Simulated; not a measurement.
# Heat carried by phonons in Ge (Germanium, Fd-3m)

Aim: the lattice thermal conductivity of Germanium against temperature, and which phonons carry it.

Calculated with an electronic-structure code; DFT LDA, scalar-relativistic, plane waves, PAW; PAW set soft_1.

**Measured values to reproduce.**

For Ge, diamond (bulk germanium, literature value), “Evidence for spin-to-charge conversion by Rashba coupling in metallic states at the Fe/Ge(111) interface” (2016, pmc:5171917) quotes earlier work: lattice constant a (cubic lattice constant, quoted experimental value) 5.657 Å [quoted experimental value, passing remark in the paper's theory part; no source or …].

“Acceptor defects in polycrystalline Ge layers evaluated using linear regression analysis” (2022, pmc:9440008) quotes from earlier work for Ge, diamond cubic (single-crystal Ge wafer used as reference): Raman mode (Ge-Ge optical phonon peak at zone centre) 300 cm⁻¹ [reference value quoted for a single-crystal Ge substrate; passage does not show it was …].

Most raw output is cut from this account.

### Step 1. The starting structure

Symmetry: Fd-3m, No. 227, cubic system. Conventional cell: a = 5.658 Å, b = 5.658 Å, c = 5.658 Å, α = 90.00°, β = 90.00°, γ = 90.00°. Ge has 4 Ge at 2.45 Å nearest.

### Step 2. Probe on a coarse mesh

A cheap single point shows whether the cell is a metal or an insulator and how far it is from rest; that sets the k-mesh and the occupations of what follows.

Contents of input.yaml:

```yaml
crystal:
  lattice:
    - [0.0, 2.82891, 2.82891]
    - [2.82891, 0.0, 2.82891]
    - [2.82891, 2.82891, 0.0]
  atoms:
    - { symbol: Ge, position: [0.0, 0.0, 0.0] }
    - { symbol: Ge, position: [0.25, 0.25, 0.25] }
kpoints:
  mp_grid: { grid: [6, 6, 6] }
hamiltonian:
  xc: lda
  pseudopotentials: { kind: paw, paw: { folder: soft_1 }, xc_functional: pbe }
scf:
  occupations: { method: gaussian, width: 0.1 }
  lower_state_search: "off"
output:
  forces: true
  stress: true
  eigenvalues: true
```

Run with:

```bash
$ dft run input.yaml --threads 18 --pin off --max-ram 92160MiB --backend cuda --events-out ev --progress --plain --runs-dir out
```

It took 2 s on 1 × NVIDIA GB200 with 18 threads of Arm Neoverse V2, shared host; peak memory 1.1 GiB.

This step gave:

```yaml
pressure: -1.170 GPa
volume_per_atom: 22.64 Å³/atom
gap_on_the_k_mesh: 0 eV
```

The start is under -1.2 GPa at this level and looks like a metal on this mesh.

### Step 3. Relaxation

Phonons are second derivatives about a minimum, so cell and atoms are relaxed first, inside the symmetry of the start.

input.yaml, as its differences from that of step 2:

```diff
@@ -9,3 +9,3 @@
 kpoints:
-  mp_grid: { grid: [6, 6, 6] }
+  mp_grid: { grid: [14, 14, 14] }
 hamiltonian:
@@ -20 +20,6 @@
   eigenvalues: true
+relax:
+  adjacent_minimum: "off"
+  f_tol: 0.005
+  max_steps: 80
+  cell: { stress_tol: 0.05 }
```

It took 2.8 s on 1 × NVIDIA GB200 with 18 threads; peak memory 1.1 GiB; 7.9 s of CPU time.

The steps of the relaxation:

| step | energy less that of the first step (eV) | largest force component (eV/Å) | pressure (GPa) | volume (Å³) |
| --- | --- | --- | --- | --- |
| 1 | 0.0000 | 0.0000 | -1.32 | 45.28 |
| 2 | -0.0036 | 0.0000 | -0.26 | 44.58 |
| 3 | -0.0038 | 0.0000 | 0.01 | 44.41 |
| 4* | -0.0036 | 0.0000 | 0.01 | 44.41 |

Relaxation steps marked * repeat the geometry before them on a plane-wave basis chosen anew for their cell, so energy and pressure can jump there.

Forces are held to the 48 operations that the run works with; a distortion that breaks them can't arise in this run.

| conventional cell, symmetrised | before | after | change |
| --- | --- | --- | --- |
| a (Å) | 5.658 | 5.621 | -0.6 % |
| b (Å) | 5.658 | 5.621 | -0.6 % |
| c (Å) | 5.658 | 5.621 | -0.6 % |
| volume (Å³/atom) | 22.64 | 22.20 | -1.9 % |

The relaxed structure:

```xyz
2
Lattice="0.0000 2.8107 2.8107 2.8107 0.0000 2.8107 2.8107 2.8107 0.0000" Properties=species:S:1:pos:R:3 pbc="T T T"
Ge    0.0000    0.0000    0.0000
Ge    1.4054    1.4054    1.4054
```

Numbers from this step:

| Item | Value |
| --- | --- |
| pressure | 0.007983 GPa |
| volume per atom | 22.20 Å³/atom |

The relaxation ends with a pressure of 0.01 GPa.

### Step 4. Tight relaxation

The thresholds are tightened for a last relaxation ahead of the phonons, and where mesh or smearing change with them the cell follows.

input.yaml, the sections that differ from step 3:

```yaml
crystal:
  lattice:
    - [0.0, 2.8107113901, 2.8107113901]
    - [2.8107113901, 0.0, 2.8107113901]
    - [2.8107113901, 2.8107113901, 0.0]
  atoms:
    - { symbol: Ge, position: [0.0, 0.0, 0.0] }
    - { symbol: Ge, position: [0.25, 0.25, 0.25] }
kpoints:
  mp_grid: { grid: [15, 15, 15] }
scf:
  occupations: { method: methfessel_paxton, width: 0.2 }
  lower_state_search: "off"
relax:
  adjacent_minimum: "off"
  f_tol: 0.001
  max_steps: 60
  cell: { stress_tol: 0.01 }
# hamiltonian, output: as in step 3
```

Elapsed: 2.1 s, on 1 × NVIDIA GB200 with 18 threads; peak memory 1.1 GiB; 5.2 s of CPU time.

Little changed from the start: no atom moved by 0.005 Å and no cell edge by 0.1 %.

Numbers from this step:

* pressure: 0.008215 GPa

The residual pressure is 0.0082 GPa, small enough for phonons.

### Step 5. An input with a fault

This input was changed on purpose, to see how the program answers.

input.yaml, the sections that differ from step 4:

```yaml
kpoints:
  mp_grid: { grid: [13, 13, 13] }
scf:
  occupations: { method: methfessel_paxton, width: 0.2 }
  lower_state_search: "off"
  max_iter: 50
output:
  eigenvalues: true
phonons:
  supercell: [2, 2, 2]
  dielectric: false
  third_order: { supercell: [2, 2, 2], pair_cutoff: 2.584 }
  lattice_thermal_conductivity:
    qmesh: [9, 9, 9]
    temperatures: [300]
    isotope_mass_variance: [{ species: Ge, variance: 0.0005867 }]
# crystal, hamiltonian: as in step 4
# relax: removed
```

It took 0.03 s on 18 threads; peak memory 0.035 GiB.

The program refused the input before any cycle.

The program's message: “Error: 6 input errors — fix all and re-run
  1. invalid value for `phonons.supercell`: axis 0: the count 2 must divide kpoints.mp_grid.grid dimension 13 — the displaced supercells solve the k-mesh fol …”

The fault put into the input: a k mesh that the supercell doesn't divide.

### Step 6. A cheap rung

A small supercell and a short cutoff cost little, and show how far such settings carry.

input.yaml, the sections that differ from step 5:

```yaml
kpoints:
  mp_grid: { grid: [12, 12, 12] }
scf:
  occupations: { method: methfessel_paxton, width: 0.2 }
  lower_state_search: "off"
phonons:
  method: fd
  qmesh: [4, 4, 4]
  temperatures: { t_max: 1000, t_step: 50 }
  qpath:
    path:
      - [[0.0, 0.0, 0.0], [0.5, 0.0, 0.5], [0.5, 0.25, 0.75], [0.375, 0.375, 0.75], [0.0, 0.0, 0.0], [0.5, 0.5, 0.5], [0.625, 0.25, 0.625], [0.5, 0.25, 0.75], [0.5, 0.5, 0.5], [0.375, 0.375, 0.75]]
      - [[0.625, 0.25, 0.625], [0.5, 0.0, 0.5]]
    npoints: 10
  third_order: { supercell: [2, 2, 2], pair_cutoff: 2.584 }
  lattice_thermal_conductivity:
    qmesh: [11, 11, 11]
    temperatures: [50.0, 100.0, 150.0, 200.0, 300.0, 400.0, 500.0, 600.0, 800.0, 1000.0]
    isotope_mass_variance: [{ species: Ge, variance: 0.0005867 }]
  dielectric: false
# crystal, hamiltonian, output: as in step 5
```

Run time: 50 s. Hardware: 1 × NVIDIA GB200 with 18 threads; peak memory 2.5 GiB; 6.7 min of CPU time.

Numbers from this step:

```
Γ frequencies                              : 0, 0, 0, 287.9, 287.9, 287.9 cm⁻¹ (negative: imaginary)
lowest frequency on the path               : 0 cm⁻¹
zero-point energy                          : 0.06987 eV/cell
point group                                : m-3m
highest frequency                          : 289.6 cm⁻¹
Debye temperature from the second moment   : 383 K
κ at 300 K (relaxation time)               : 34.27 W/m/K
κ at 300 K (full solution)                 : 34.57 W/m/K
dipole term                                : none
mean free path at half of κ                : 142 nm
share of κ above the three lowest branches : 0.065
third-order blocks                         : 26
periodic aliases dropped                   : 0
largest relative sum-rule correction       : 0.02433
displaced cells, third order               : 18
```

W/m/K. Kappa, by row:

| T (K) | RTA xx | RTA yy | RTA zz | full xx | full yy | full zz | coherence part xx | coherence part yy | coherence part zz | ending | iterations | least Ritz value |
| --- | --- | --- | --- | --- | --- | --- | --- | --- | --- | --- | --- | --- |
| 50 | 206.2 | 206.2 | 206.2 | 200.6 | 200.6 | 200.6 | 0.008414 | 0.008414 | 0.008414 | converged | 6 | 0.776 |
| 100 | 104.5 | 104.5 | 104.5 | 102.4 | 102.4 | 102.4 | 0.05934 | 0.05934 | 0.05934 | converged | 6 | 0.71 |
| 150 | 67.68 | 67.68 | 67.68 | 67.12 | 67.12 | 67.12 | 0.09948 | 0.09948 | 0.09948 | converged | 7 | 0.698 |
| 200 | 50.67 | 50.67 | 50.67 | 50.65 | 50.65 | 50.65 | 0.1219 | 0.1219 | 0.1219 | converged | 7 | 0.691 |
| 300 | 34.27 | 34.27 | 34.27 | 34.57 | 34.57 | 34.57 | 0.1403 | 0.1403 | 0.1403 | converged | 7 | 0.682 |
| 400 | 26.11 | 26.11 | 26.11 | 26.47 | 26.47 | 26.47 | 0.1446 | 0.1446 | 0.1446 | converged | 7 | 0.677 |
| 500 | 21.15 | 21.15 | 21.15 | 21.51 | 21.51 | 21.51 | 0.1443 | 0.1443 | 0.1443 | converged | 7 | 0.672 |
| 600 | 17.8 | 17.8 | 17.8 | 18.15 | 18.15 | 18.15 | 0.1427 | 0.1427 | 0.1427 | converged | 7 | 0.669 |
| 800 | 13.55 | 13.55 | 13.55 | 13.85 | 13.85 | 13.85 | 0.1393 | 0.1393 | 0.1393 | converged | 7 | 0.665 |
| 1000 | 10.95 | 10.95 | 10.95 | 11.22 | 11.22 | 11.22 | 0.137 | 0.137 | 0.137 | converged | 7 | 0.662 |

This rung gives 34.3 W/(m K) at 300 K by relaxation time, but with 16 atoms, 1 neighbour distance inside the cutoff and a 11×11×11 mesh it is a test, not the conductivity of the crystal.

(Part 1 of 2 ends here.)

[Logs are printed without paths, hosts, clocks, repeated set-up lines and the standing remarks that a program may print on its own settings, such as how far it seeks lower states.]

[Hosts, paths, dates, database ids (printed as entryN), source tags and the programs' standing remarks are cut or masked in the printed files.]

[A step with changed settings may run another functional than the one named; its input shows which.]

[Pressures of single members of a volume series are the stress at the run's cutoff; with an incomplete basis they can lie off −dE/dV of the same runs, and they are not shown converged.]
